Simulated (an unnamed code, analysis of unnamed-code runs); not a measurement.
## Does Tl_Cd go to the (001) surface of CaCd2P2?

Question: does neutral Tl_Cd prefer the (001) surface of CaCd2P2 or the inside, and by how much? The same defect is put at one site in each of several layers from the top towards the middle of one slab. Model: a cell of 40 host atoms with 1 Cd taken out and 1 Tl put in.

Program: the unnamed code. Level of theory: plane-wave PAW DFT, PBEsol and LDA; a slab with vacuum, neutral defects. Results are calculated unless marked as measured.

**1. Starting point**

The cell holds 40 atoms: 8 Ca, 15 Cd, 1 Tl and 16 P. Cell: a = 8.585 Å, b = 8.585 Å, c = 25.000 Å, α = 90.0°, β = 90.0°, γ = 120.0°. It derives from CaCd2P2 (space group P-3m1), repeated 2×2×1. Vacuum lies along c. Nearest the centre at fractional (0.167, 0.334, 0.728): Tl6 at 0.00 Å, P20 at 2.53 Å, P10 at 2.53 Å, P30 at 2.53 Å, Ca32 at 3.36 Å, Ca12 at 3.36 Å, Ca2 at 3.36 Å, P9 at 3.91 Å.

Structure file:

```xyz
40
Lattice="8.5846 0.0000 0.0000 -4.2923 7.4345 0.0000 0.0000 0.0000 25.0000" Properties=species:S:1:pos:R:3
Ca   -0.0037    0.0065    9.0814
Ca   -0.0044    0.0062   15.9388
Cd    2.1419    1.2447    6.8107
Cd   -0.0041    2.4842   11.5476
Cd    2.1422    1.2457   13.4732
Tl   -0.0039    2.4851   18.2091
P    -0.0040    2.4839    7.3398
P     2.1420    1.2455   10.7169
P    -0.0041    2.4846   14.3028
P     2.1420    1.2457   17.6793
Ca   -2.1501    3.7233    9.0810
Ca   -2.1504    3.7240   15.9386
Cd   -0.0036    4.9620    6.8111
Cd   -2.1503    6.2020   11.5473
Cd   -0.0042    4.9627   13.4721
Cd   -2.1502    6.2021   18.2089
P    -2.1500    6.2012    7.3391
P    -0.0043    4.9624   10.7164
P    -2.1501    6.2019   14.3030
P    -0.0040    4.9631   17.6792
Ca    4.2879    0.0062    9.0806
Ca    4.2886    0.0064   15.9385
Cd    6.4345    1.2450    6.8110
Cd    4.2883    2.4843   11.5471
Cd    6.4342    1.2453   13.4725
Cd    4.2883    2.4846   18.2082
P     4.2883    2.4840    7.3397
P     6.4344    1.2454   10.7164
P     4.2882    2.4846   14.3031
P     6.4346    1.2458   17.6798
Ca    2.1421    3.7229    9.0802
Ca    2.1423    3.7243   15.9393
Cd    4.2885    4.9623    6.8115
Cd    2.1420    6.2016   11.5461
Cd    4.2883    4.9627   13.4722
Cd    2.1419    6.2024   18.2094
P     2.1424    6.2014    7.3406
P     4.2884    4.9625   10.7168
P     2.1420    6.2016   14.3024
P     4.2881    4.9631   17.6802
```

The cell's shortest repeat is 8.6 Å.

**2. The clean slab**

The slab is cut stoichiometric, symmetric and without a dipole, at the in-plane lattice of the database's bulk structure, and all its atoms relax. Miller indices refer to pymatgen's conventional standard cell, whose axes can be ordered otherwise than in the space-group symbol.

Input file slab/input.yaml:

```yaml
crystal:
  lattice:
    - [4.292307, 0.0, 0.0]
    - [-2.146153, 3.717247, 0.0]
    - [0.0, 0.0, 25.0]
  atoms:
    - { symbol: Ca, position: [0.0, 0.0, 0.358891] }
    - { symbol: Ca, position: [0.0, 0.0, 0.641109] }
    - { symbol: Cd, position: [0.6666667, 0.3333333, 0.256758] }
    - { symbol: Cd, position: [0.3333333, 0.6666667, 0.461024] }
    - { symbol: Cd, position: [0.6666667, 0.3333333, 0.538976] }
    - { symbol: Cd, position: [0.3333333, 0.6666667, 0.743242] }
    - { symbol: P, position: [0.3333333, 0.6666667, 0.2910098] }
    - { symbol: P, position: [0.6666667, 0.3333333, 0.4267723] }
    - { symbol: P, position: [0.3333333, 0.6666667, 0.5732277] }
    - { symbol: P, position: [0.6666667, 0.3333333, 0.7089902] }
basis:
  ecutwfc: 420
  xc_grid: 2
hamiltonian:
  xc: pbesol
kpoints:
  mp_grid: { grid: [4, 4, 1] }
scf:
  occupations: { method: fermi_dirac, width: 0.01 }
  max_iter: 80
relax:
  f_tol: 0.01
  max_steps: 100
  random_displacement: { amplitude: 0.03, seed: 4794 }
output:
  forces: true
  eigenvalues: true
```

Run with:

```console
$ dft run input.yaml --threads 8 --pin off --max-ram 18841MiB --backend cpu --events-out ev --progress --plain --runs-dir out
```

Numbers of over 12 decimals in the logs are rounded to 6 here.

What it wrote:

```text
[... repeated set-up lines and file paths are left out, and long positions are rounded to six places ...]
The last accepted step is kept in <dir> (removed where the run ends without a failure and the disk answers)
Engine: dft, aarch64-unknown-linux-gnu
Pseudopotentials: kind: paw
Pseudopotential: Ca, paw, valence charge 10, recommended cutoff 420 eV (normal), Ca.paw
Pseudopotential: Cd, paw, valence charge 20, recommended cutoff 420 eV (normal), Cd.paw
Pseudopotential: P, paw, valence charge 5, recommended cutoff 420 eV (normal), P.paw
Functional definition: PBEsol
  exchange = pbesol_x
  correlation = pbesol_c
Crystal: 10 atoms, lattice volume = 398.889 Å³
Basis set: ecut = 420 eV, 7745 PW (Γ), exchange–correlation on 60×60×360 points (8 copies of the dense FFT grid, shifted against one another)
Bands: 72, of which v1, the nominal top of the filled ones, is band 60 counted from 1 (59 counted from 0)
Symmetry: 1 space group operations
k-points: 10 of 16 (time reversal used)
Non-local potential: Ca, projectors of the file, l = 0: 3, l = 1: 2, l = 2: 2
Non-local potential: Cd, projectors of the file, l = 0: 3, l = 1: 2, l = 2: 2, l = 3: 1
Non-local potential: P, projectors of the file, l = 0: 2, l = 1: 2, l = 2: 2
PAW form: soft (Blöchl's): semilocal exchange-correlation on the pseudo side does not see the compensation charge
PAW frozen core: Ca, regenerated for the run's functional, and the local potential with it (the file was generated under x = pbe(κ = 0.804, μ = 0.219515), c = pbe(β = 0.066725))
PAW frozen core: Cd, regenerated for the run's functional, and the local potential with it (the file was generated under x = pbe(κ = 0.804, μ = 0.219515), c = pbe(β = 0.066725))
PAW frozen core: P, regenerated for the run's functional, and the local potential with it (the file was generated under x = pbe(κ = 0.804, μ = 0.219515), c = pbe(β = 0.066725))
PAW one-centre angular grid: Ca, 110 points (default); XC on 64 Gauss nodes
PAW one-centre angular grid: Cd, 590 points (default); XC on 64 Gauss nodes
PAW one-centre angular grid: P, 110 points (default); XC on 64 Gauss nodes
Initial density: superposition of atomic densities (neutral atoms: chi_scale 0, normalization atom), corrected by the library's trained network
Initial wavefunctions: pseudopotential atomic-orbital guess
Functional: x = pbesol(κ = 0.804, μ = 0.123457), c = pbesol(β = 0.046)
SCF iter   1: F=—  HF=-39288.293668 eV  |F-HF|=—  |Δ(HF+E_count)|=         —  Δρ=3.61e-3  dr2=8.63e-2  ethr=1.77e-3  ⟨swp⟩=15.5  Hψ=4169  notcnv=0  defer=2
[...]
relax step   1: F+E_penalty+E_count = -39288.27356800 eV  Δ(F+E_penalty+E_count) = +0.000e0 eV  max|allowed force component| = 8.477e-1 eV/Å  Δτ_max = 0.0000 Å  (8 SCF iters, dr2 threshold 2.50e-6 eV, accepted)
[...]
relax step   2: F+E_penalty+E_count = -39288.51873259 eV  Δ(F+E_penalty+E_count) = -2.452e-1 eV  max|allowed force component| = 2.507e-1 eV/Å  Δτ_max = 0.1945 Å  (6 SCF iters, dr2 threshold 4.49e-5 eV, accepted)
[...]
relax step   5: F+E_penalty+E_count = -39288.57024030 eV  Δ(F+E_penalty+E_count) = -9.741e-8 eV  max|allowed force component| = 4.274e-3 eV/Å  Δτ_max = 0.0000 Å  (2 SCF iters, accepted)
SCF converged after 2 iterations
Free energy (F): -39288.570240 eV
Harris-Foulkes:  -39288.570240 eV  (|F-HF|=4.83e-8)
Internal energy: -39288.570240 eV  (E = F + TS)
E sigma→0 (E₀):  -39288.570240 eV
Fermi energy:    3.907502 eV
--- Per-component energies (eV) ---
  E_band       = -2829.027435
  E_kinetic    = 2853.827179
  E_local      = -86557.733615  (includes V_loc(G=0)·N_el)
  E_nonlocal   = 408.115846
  E_hartree    = 42124.093017
  E_xc         = -1218.527498
  E_vxc        = -1468.912554  (∫ρ·V_xc dr)
  E_paw        = -19941.723263  (= ΣΔE_a)
  E_vpaw       = -2312.556397  (= ΣTr[D̂ρ^β])
  E_aug_tail   = 0.000047  (compensation charges beyond the density's cutoff)
  E_ewald      = 23041.588235
  E_core_change = 1.789812  (= ΣΔE_core)
  E_smearing   = -0.000000  (= −TS)
  E_closure    = 0.000000  (closes the sum)
  Σ components = -39288.570240   (vs F -39288.570240, Δ=0.00e0)
--- Forces (eV/Å), atoms counted from 1 ---
  atom   1  Ca    -0.00043527     0.00012508    -0.00094156
  atom   2  Ca     0.00054084    -0.00022269     0.00195680
  atom   3  Cd    -0.00056905    -0.00098302     0.00341009
  atom   4  Cd    -0.00018630     0.00007821    -0.00426990
  atom   5  Cd    -0.00016643     0.00007723     0.00374759
  atom   6  Cd     0.00055138    -0.00033734    -0.00349308
  atom   7  P      0.00002696     0.00161175     0.00109942
  atom   8  P     -0.00039122     0.00021643    -0.00013675
  atom   9  P      0.00023662    -0.00026190     0.00004738
  atom  10  P      0.00039253    -0.00030189    -0.00138214
  max |Σ_I F_I| component: 3.78e-5 eV/Å
--- Band table (eV; the first three rows and the last of 10) ---
  k-point 0: bands = ["-99.0375", "-99.0361", "-98.9454", "-98.9450", [... 64 left out ...] "6.1983", "6.2891", "6.7876", "7.3845"]
  k-point 1: bands = ["-99.0373", "-99.0363", "-98.9454", "-98.9450", [... 64 left out ...] "7.1382", "7.3049", "7.3305", "7.3756"]
  [... further k-points left out ...]
--- Relaxed structure (5 steps of the walk, 5 accepted, 0 SCFs on fresh bases) ---
  F+E_penalty+E_count = -39288.57024030 eV   max|allowed force component| = 4.274e-3 eV/Å
  atoms:
    - { symbol: Ca, position: [0.000153, 0.001402, 0.363564] }
    - { symbol: Ca, position: [-0.000341, 0.001995, 0.637215] }
    - { symbol: Cd, position: [0.666853, 0.334695, 0.272959] }
    - { symbol: Cd, position: [0.333397, 0.668191, 0.462149] }
    - { symbol: Cd, position: [0.666474, 0.335177, 0.538640] }
    - { symbol: Cd, position: [0.332934, 0.668741, 0.727824] }
    - { symbol: P, position: [0.333474, 0.667978, 0.294821] }
    - { symbol: P, position: [0.666759, 0.334819, 0.428485] }
    - { symbol: P, position: [0.333102, 0.668558, 0.572300] }
    - { symbol: P, position: [0.666277, 0.335398, 0.705964] }
```

The job ended after 20 s (8 threads of Arm Neoverse V2, shared host; peak memory 1.2 GiB).

Step by step:

| step | energy less that of the first step (eV) | largest force component (eV/Å) |
| --- | --- | --- |
| 1 | 0.0000 | 0.8477 |
| 2 | -0.2452 | 0.2507 |
| 3 | -0.2950 | 0.0793 |
| 4 | -0.2967 | 0.0044 |
| 5 | -0.2967 | 0.0043 |

The atoms that moved most (Å, from the sites as typed, ahead of the random displacement, the mean shift of all atoms taken out):

| atom | dx | dy | dz | length |
| --- | --- | --- | --- | --- |
| Cd6 | -0.002 | 0.001 | -0.395 | 0.395 |
| Cd3 | 0.002 | -0.001 | 0.395 | 0.395 |
| Ca2 | -0.002 | 0.001 | -0.107 | 0.107 |
| Ca1 | 0.002 | -0.001 | 0.107 | 0.107 |
| P7 | 0.002 | -0.001 | 0.085 | 0.086 |
| P10 | -0.002 | 0.001 | -0.085 | 0.085 |
| P8 | 0.001 | -0.001 | 0.033 | 0.033 |
| P9 | -0.001 | 0.001 | -0.033 | 0.033 |

With the common shift taken out, atoms move by up to 0.40 Å from the bulk-cut sites, and by up to 0.40 Å along the normal.

On a dense mesh the slab's energy differs by 17 meV an atom, so the supercells take one more k-point along each vector.

**3. Does the supercell reconstruct?**

The clean supercell is relaxed from displaced atoms, since a reconstruction that only the larger cell allows would otherwise be counted to the defect.

Input file pristine.relax/input.yaml:

```yaml
crystal:
  lattice:
    - [8.584614, 0.0, 0.0]
    - [-4.292306, 7.434494, 0.0]
    - [0.0, 0.0, 25.0]
  atoms:
    - { symbol: Ca, position: [7.645e-05, 0.00070118, 0.36356354] }
    - { symbol: Ca, position: [-0.00017057, 0.00099736, 0.63721487] }
    - { symbol: Cd, position: [0.33342624, 0.16734734, 0.27295917] }
    - { symbol: Cd, position: [0.16669854, 0.33409574, 0.4621486] }
[... 30 atom lines left out ...]
    - { symbol: Cd, position: [0.83323701, 0.66758859, 0.53863957] }
    - { symbol: Cd, position: [0.66646698, 0.83437032, 0.72782416] }
    - { symbol: P, position: [0.6667372, 0.83398892, 0.29482098] }
    - { symbol: P, position: [0.83337925, 0.66740961, 0.42848535] }
    - { symbol: P, position: [0.6665509, 0.83427913, 0.57229956] }
    - { symbol: P, position: [0.8331387, 0.66769887, 0.70596391] }
basis:
  ecutwfc: 420
  xc_grid: 2
hamiltonian:
  xc: pbesol
kpoints:
  mp_grid: { grid: [3, 3, 1] }
scf:
  occupations: { method: fermi_dirac, width: 0.01 }
  max_iter: 100
output:
  forces: true
relax:
  f_tol: 0.015
  max_steps: 80
  random_displacement: { amplitude: 0.05, seed: 4803 }
```

What it wrote:

```text
[...]
Crystal: 40 atoms, lattice volume = 1595.557 Å³
Basis set: ecut = 420 eV, 31229 PW (Γ), exchange–correlation on 120×120×360 points (8 copies of the dense FFT grid, shifted against one another)
Bands: 288, of which v1, the nominal top of the filled ones, is band 240 counted from 1 (239 counted from 0)
Symmetry: 1 space group operations
k-points: 5 of 9 (time reversal used)
[...]
SCF iter   1: F=—  HF=-157154.709258 eV  |F-HF|=—  |Δ(HF+E_count)|=         —  Δρ=4.14e-3  dr2=4.09e-1  ethr=1.77e-3  ⟨swp⟩=11.4  Hψ=7732  notcnv=0  defer=109
[...]
SCF iter   8: F=-157154.602900 eV  HF=-157154.602900 eV  |F-HF|=4.97e-7  |Δ(HF+E_count)|=   7.99e-6  Δρ=5.31e-6  dr2=6.43e-7  ethr=1.17e-9  ⟨swp⟩=4.0  Hψ=4225  notcnv=0
SCF 1 converged in 8 iterations: F = -157154.602900 eV  dr2 = 6.43e-7
[...]
- { symbol: Cd, position: [0.165889, 0.834237, 0.461714] }
    - { symbol: Cd, position: [0.332544, 0.667549, 0.538704] }
    - { symbol: Cd, position: [0.165915, 0.834255, 0.728177] }
    - { symbol: P, position: [0.165870, 0.834131, 0.293387] }
    - { symbol: P, position: [0.332507, 0.667501, 0.428477] }
    - { symbol: P, position: [0.165911, 0.834229, 0.571940] }
    - { symbol: P, position: [0.332586, 0.667599, 0.706989] }
    - { symbol: Ca, position: [0.499177, 0.000861, 0.363044] }
    - { symbol: Ca, position: [0.499269, 0.000879, 0.637363] }
[...]
- { symbol: Ca, position: [0.499178, 0.500782, 0.363030] }
    - { symbol: Ca, position: [0.499289, 0.500968, 0.637395] }
    - { symbol: Cd, position: [0.832561, 0.667491, 0.272281] }
    - { symbol: Cd, position: [0.665860, 0.834181, 0.461667] }
    - { symbol: Cd, position: [0.832566, 0.667547, 0.538710] }
    - { symbol: Cd, position: [0.665904, 0.834290, 0.728198] }
    - { symbol: P, position: [0.665901, 0.834154, 0.293447] }
    - { symbol: P, position: [0.832556, 0.667514, 0.428494] }
    - { symbol: P, position: [0.665869, 0.834192, 0.571916] }
    - { symbol: P, position: [0.832563, 0.667598, 0.707029] }
[key lines of the parts left out:]
SCF converged after 6 iterations
Free energy (F): -157154.896139 eV
Fermi energy:    3.885185 eV
```

Run time: 2.5 min. Hardware: 8 threads; peak memory 8.7 GiB.

Atoms end at most 0.03 Å from the small cell's positions, so the small cell's structure is at least a local minimum.

[end of part 1 of 3]

[Logs are printed without paths, hosts, clocks, repeated set-up lines and the standing remarks that a program may print on its own settings, such as how far it seeks lower states.]

[Hosts, paths, dates, database ids (printed as entryN), source tags and the programs' standing remarks are cut or masked in the printed files.]

[Maps of the electrostatic potential energy from the unnamed code leave out the sawtooth potential of an applied field or a dipole correction, so their vacuum need not be flat.]
